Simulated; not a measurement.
# What other settings do to the phonons of BN (P6_3/mmc), part 3 of 3

Which inputs matter for the phonons of BN (P6_3/mmc), and which break the run?

DFT RPBE, scalar-relativistic, plane waves, PAW; PAW set soft_1.

So far, lowest optical zone-centre mode (cm⁻¹): step 2 (modes at Γ) 4.92; step 3 (response at finite wavevector) 4.93; step 5 (test: a typed displacement of 0.03 Å) 4.92; step 6 (test: coarser exchange-correlation grid) 3.39.

The database entry behind the starting cell differs from later determinations by our own check (about 0.3 % short, minor phase), so it need not match the best structure at ambient conditions.

## (7) Test: SCF threshold 1e-07 eV

The change under test: SCF threshold 1e-07 eV. Left out, the threshold of a response run is 1e-10 eV or tighter, since second derivatives need a tighter ground state than energies do; the typed value is looser. Against the base run the input also has a 2×2×1 q mesh and its own field response in place of the typed tensors.

Contents of input.yaml:

```yaml
crystal:
  lattice:
    - [2.5234721699, 0.0, 0.0]
    - [-1.261736085, 2.1853910049, 0.0]
    - [0.0, 0.0, 9.7762779115]
  atoms:
    - { symbol: B, position: [0.3333333333, 0.6666666667, 0.25] }
    - { symbol: B, position: [0.6666666667, 0.3333333333, 0.75] }
    - { symbol: "N", position: [0.3333333333, 0.6666666667, 0.75] }
    - { symbol: "N", position: [0.6666666667, 0.3333333333, 0.25] }
kpoints:
  mp_grid: { grid: [12, 12, 2] }
hamiltonian:
  xc: rpbe
  pseudopotentials: { kind: paw, paw: { folder: soft_1 } }
scf:
  occupations: { method: fixed }
  convergence: { dr2_threshold: 1.0e-07 }
output:
  eigenvalues: true
phonons:
  method: dfpt
  dielectric: true
  rigid_motions: translations
  qmesh: [2, 2, 1]
  temperatures: { t_max: 1000, t_step: 50 }
  qpath:
    path:
      - [[0.0, 0.0, 0.0], [0.5, 0.0, 0.0], [0.33333333, 0.33333333, 0.0], [0.0, 0.0, 0.0], [0.0, 0.0, 0.5], [0.5, 0.0, 0.5], [0.33333333, 0.33333333, 0.5], [0.0, 0.0, 0.5]]
      - [[0.5, 0.0, 0.5], [0.5, 0.0, 0.0]]
      - [[0.33333333, 0.33333333, 0.5], [0.33333333, 0.33333333, 0.0]]
    npoints: 10
```

Started as:

```console
$ dft run input.yaml --threads 4 --pin off --max-ram 10240MiB --backend cpu --events-out ev --progress --plain --runs-dir out
```

Numbers of over 12 decimals in the logs are rounded to 6 here.

Log:

```text
[...]
Crystal: 4 atoms, lattice volume = 53.914 Å³
Basis set: ecut = 420 eV, 1071 PW (Γ), exchange–correlation on 36×36×144 points (8 copies of the dense FFT grid, shifted against one another)
Bands: 12, of which v1, the nominal top of the filled ones, is band 8 counted from 1 (7 counted from 0)
Symmetry: 24 space group operations
k-points: 86 of 288 (irreducible under 2 space group operations, time reversal used)
[...]
SCF iter   1: F=—  HF=-1092.778110 eV  |F-HF|=—  |Δ(HF+E_count)|=         —  Δρ=1.17e-1  dr2=7.68e0  ethr=3.10e-3  ⟨swp⟩=5.1  Hψ=5795  notcnv=0  defer=171
[...]
SCF iter   8: F=-1090.152133 eV  HF=-1090.152133 eV  |F-HF|=2.65e-10  |Δ(HF+E_count)|=   7.19e-9  Δρ=1.74e-6  dr2=8.88e-10  ethr=6.25e-10  ⟨swp⟩=12.1  Hψ=9136  notcnv=0
SCF 1 converged in 8 iterations: F = -1090.152133 eV  dr2 = 8.88e-10
[...]
SCF converged after 8 iterations
Free energy (F): -1090.152133 eV
[...]
Internal energy: -1090.152133 eV  (E = F + TS)
E sigma→0 (E₀):  -1090.152133 eV
Fermi energy:    1.377871 eV
[...]
--- Band table (eV; the first three rows and the last of 86) ---
  k-point 0: bands = [... 4 lower, 0.0324, 0.0324, 0.0328, 0.0328, 5.6046, 7.8886, 9.6982, 12.8569]
  k-point 1: bands = [... 4 lower, 0.0326, 0.0326, 0.0326, 0.0326, 6.4208, 6.4208, 11.5444, 11.5444]
  k-point 2: bands = [... 4 lower, -0.5274, -0.5252, -0.2197, -0.2197, 5.8382, 8.0515, 9.9495, 12.6287]
  k-point 85: bands = [... 4 lower, -4.4490, -4.4490, 0.2981, 0.2981, 7.0904, 7.0904, 11.9508, 11.9508]
[...]
ASR residual: 1.767e-3 → 0.000e0 eV/Å²; symmetrization residual: 2.067e-7 eV/Å²
  ASR residual per site (eV/Å²): 1.77e-3 1.77e-3 1.23e-3 1.23e-3
[...]
ε∞ (high-frequency dielectric tensor):
        3.566604     0.000000     0.000000
        0.000000     3.566604    -0.000000
        0.000000    -0.000000     1.739334
  ε⁰ (static dielectric tensor: ions relaxed, cell fixed):
        4.835152    -0.000000    -0.000000
       -0.000000     4.835152    -0.000000
       -0.000000    -0.000000     1.827649
  ε⁰ − ε∞ (ionic part):
        1.268548    -0.000000    -0.000000
       -0.000000     1.268548    -0.000000
       -0.000000    -0.000000     0.088315
[...]
that mode's ω² lies WITHIN that bound: the repairs may have decided a large share of ε⁰
  Born effective charges Z* (e; rows j = field, columns β = displacement):
    site 0:
         2.72430    0.00000   -0.00000
         0.00000    2.72430   -0.00000
         0.00000   -0.00000    0.41983
    site 1:
         2.72430    0.00000   -0.00000
         0.00000    2.72430   -0.00000
         0.00000   -0.00000    0.41983
    site 2:
        -2.72430   -0.00000    0.00000
        -0.00000   -2.72430    0.00000
        -0.00000    0.00000   -0.41983
    site 3:
        -2.72430   -0.00000    0.00000
        -0.00000   -2.72430    0.00000
        -0.00000    0.00000   -0.41983
  Z* charge neutrality: 1.063e-3 e pre-enforcement
[...]
optical modes at Γ without the LO–TO term, one row a degenerate level:
      ω (cm⁻¹)  modes    IR ((D/Å)²/amu)
          4.93      2             0.0000
         23.56      1             0.0000
        772.71      1             1.3329
        792.36      1             0.0000
       1323.01      2             0.0000
       1323.02      2           112.2563
  optical modes at Γ + LO–TO along q̂ = [1.0000, 0.0000, 0.0000]:
      ω (cm⁻¹)  modes    IR ((D/Å)²/amu)
          4.93      2             0.0000
         23.56      1             0.0000
        772.71      1             1.3329
        792.36      1             0.0000
       1323.01      2             0.0000
       1323.02      1            56.1281
       1540.44      1            56.1281
  optical modes at Γ + LO–TO along q̂ = [0.0000, 1.0000, 0.0000]:
      ω (cm⁻¹)  modes    IR ((D/Å)²/amu)
          4.93      2             0.0000
         23.56      1             0.0000
        772.71      1             1.3329
        792.36      1             0.0000
       1323.01      2             0.0000
       1323.02      1            56.1281
       1540.44      1            56.1281
  optical modes at Γ + LO–TO along q̂ = [0.0000, 0.0000, 1.0000]:
      ω (cm⁻¹)  modes    IR ((D/Å)²/amu)
          4.93      2             0.0000
         23.56      1             0.0000
        792.08      1             1.3329
        792.36      1             0.0000
       1323.01      2             0.0000
       1323.02      2           112.2563
--- Phonons (arbitrary-q DFPT): 2 irreducible q on the 2×2×1 mesh ---
[...]
interpolated dispersion: 94 rows × 12 modes
[...]
```

The job ended after 14 s (4 threads of Intel Xeon Platinum 8488C (Sapphire Rapids), shared host; peak memory 0.65 GiB).

Numbers from this step:

| Property | Result |
| --- | --- |
| gap on the k-mesh | 4.227 eV |
| sum-rule residual before enforcement | 0.001767 eV/Å² |
| miss of the charge sum rule | 0.001063 e |
| lowest optical zone-centre mode | 4.93 cm⁻¹ |
| lowest mode on the q mesh (acoustic modes at Γ apart) | 4.93 cm⁻¹ |

Frequencies (cm⁻¹) solved at each irreducible wavevector; negative means imaginary. Frequencies by wavevector, by row:

| q in reciprocal lattice units | star | mode 1 | mode 2 | mode 3 | mode 4 | mode 10 | mode 11 | mode 12 |
| --- | --- | --- | --- | --- | --- | --- | --- | --- |
| 0 0 0 | 1 | 0 | 0 | 0 | 4.9 | 1323 | 1323 | 1323 |
| 0 -0.5 0 | 3 | 298.5 | 299 | 545.1 | 545.1 | 1219 | 1271 | 1272 |

Without the LO-TO term. Patterns of degenerate modes are one choice out of their space. Modes at Γ, with each element's share of the kinetic energy:

| mode | frequency (cm⁻¹) | symmetry | B % | N % |
| --- | --- | --- | --- | --- |
| 1 | 0.0 | acoustic | 44 | 56 |
| 2 | 0.0 | acoustic | 44 | 56 |
| 3 | 0.0 | acoustic | 44 | 56 |
| 4 | 4.9 | E2g | 44 | 56 |
| 5 | 4.9 | E2g | 44 | 56 |
| 6 | 23.6 | B1g | 43 | 57 |
| 7 | 772.7 | A2u | 56 | 44 |
| 8 | 792.4 | B1g | 57 | 43 |
| 9 | 1323.0 | not assigned | 56 | 44 |
| 10 | 1323.0 | not assigned | 56 | 44 |
| 11 | 1323.0 | not assigned | 56 | 44 |
| 12 | 1323.0 | not assigned | 56 | 44 |

With SCF threshold 1e-07 eV the modes at Γ move by less than 0.1 cm⁻¹. The program converged the ground state far past the typed threshold, as a response run does, so the frequencies hardly move; the sum-rule residuals can still show it.

## (8) Results

```json
{
 "highest optical mode at the zone centre (no LO-TO term), base": "1323 cm⁻¹",
 "lowest optical zone-centre mode, base": "4.9 cm⁻¹",
 "highest optical mode at the zone centre (no LO-TO term), a typed displacement of 0.03 Å": "1323 cm⁻¹",
 "lowest optical zone-centre mode, a typed displacement of 0.03 Å": "4.9 cm⁻¹",
 "highest optical mode at the zone centre (no LO-TO term), coarser exchange-correlation grid": "1323 cm⁻¹",
 "lowest optical zone-centre mode, coarser exchange-correlation grid": "3.4 cm⁻¹",
 "highest optical mode at the zone centre (no LO-TO term), SCF threshold 1e-07 eV": "1323 cm⁻¹",
 "lowest optical zone-centre mode, SCF threshold 1e-07 eV": "4.9 cm⁻¹"
}
```

In words: Of the tests that ran, the largest move (3.2 cm⁻¹) comes with coarser exchange-correlation grid. With a key typed from memory the run was refused at the start: a misspelt key. With finite displacements and a typed displacement of 0.03 Å in place of linear response, the modes at Γ move by up to 1.5 cm⁻¹. With coarser exchange-correlation grid the modes at Γ move by up to 3.2 cm⁻¹. With SCF threshold 1e-07 eV the modes at Γ move by less than 0.1 cm⁻¹. The program converged the ground state far past the typed threshold, as a response run does, so the frequencies hardly move; the sum-rule residuals can still show it. The q mesh is too sparse to interpolate, so only the solved wavevectors are given. The program warns that the interpolation holds no quadrupole term, so branches close to Γ can be off in this crystal. An optical mode within 15 cm⁻¹ of zero is at the mercy of small errors in the force constants, and even its sign is uncertain. These are harmonic frequencies at zero temperature: anharmonic shifts, linewidths and thermal expansion are left out.

[Logs are printed without paths, hosts, clocks, repeated set-up lines and the standing remarks that a program may print on its own settings, such as how far it seeks lower states.]

[Hosts, paths, dates, database ids (printed as entryN), source tags and the programs' standing remarks are cut or masked in the printed files.]
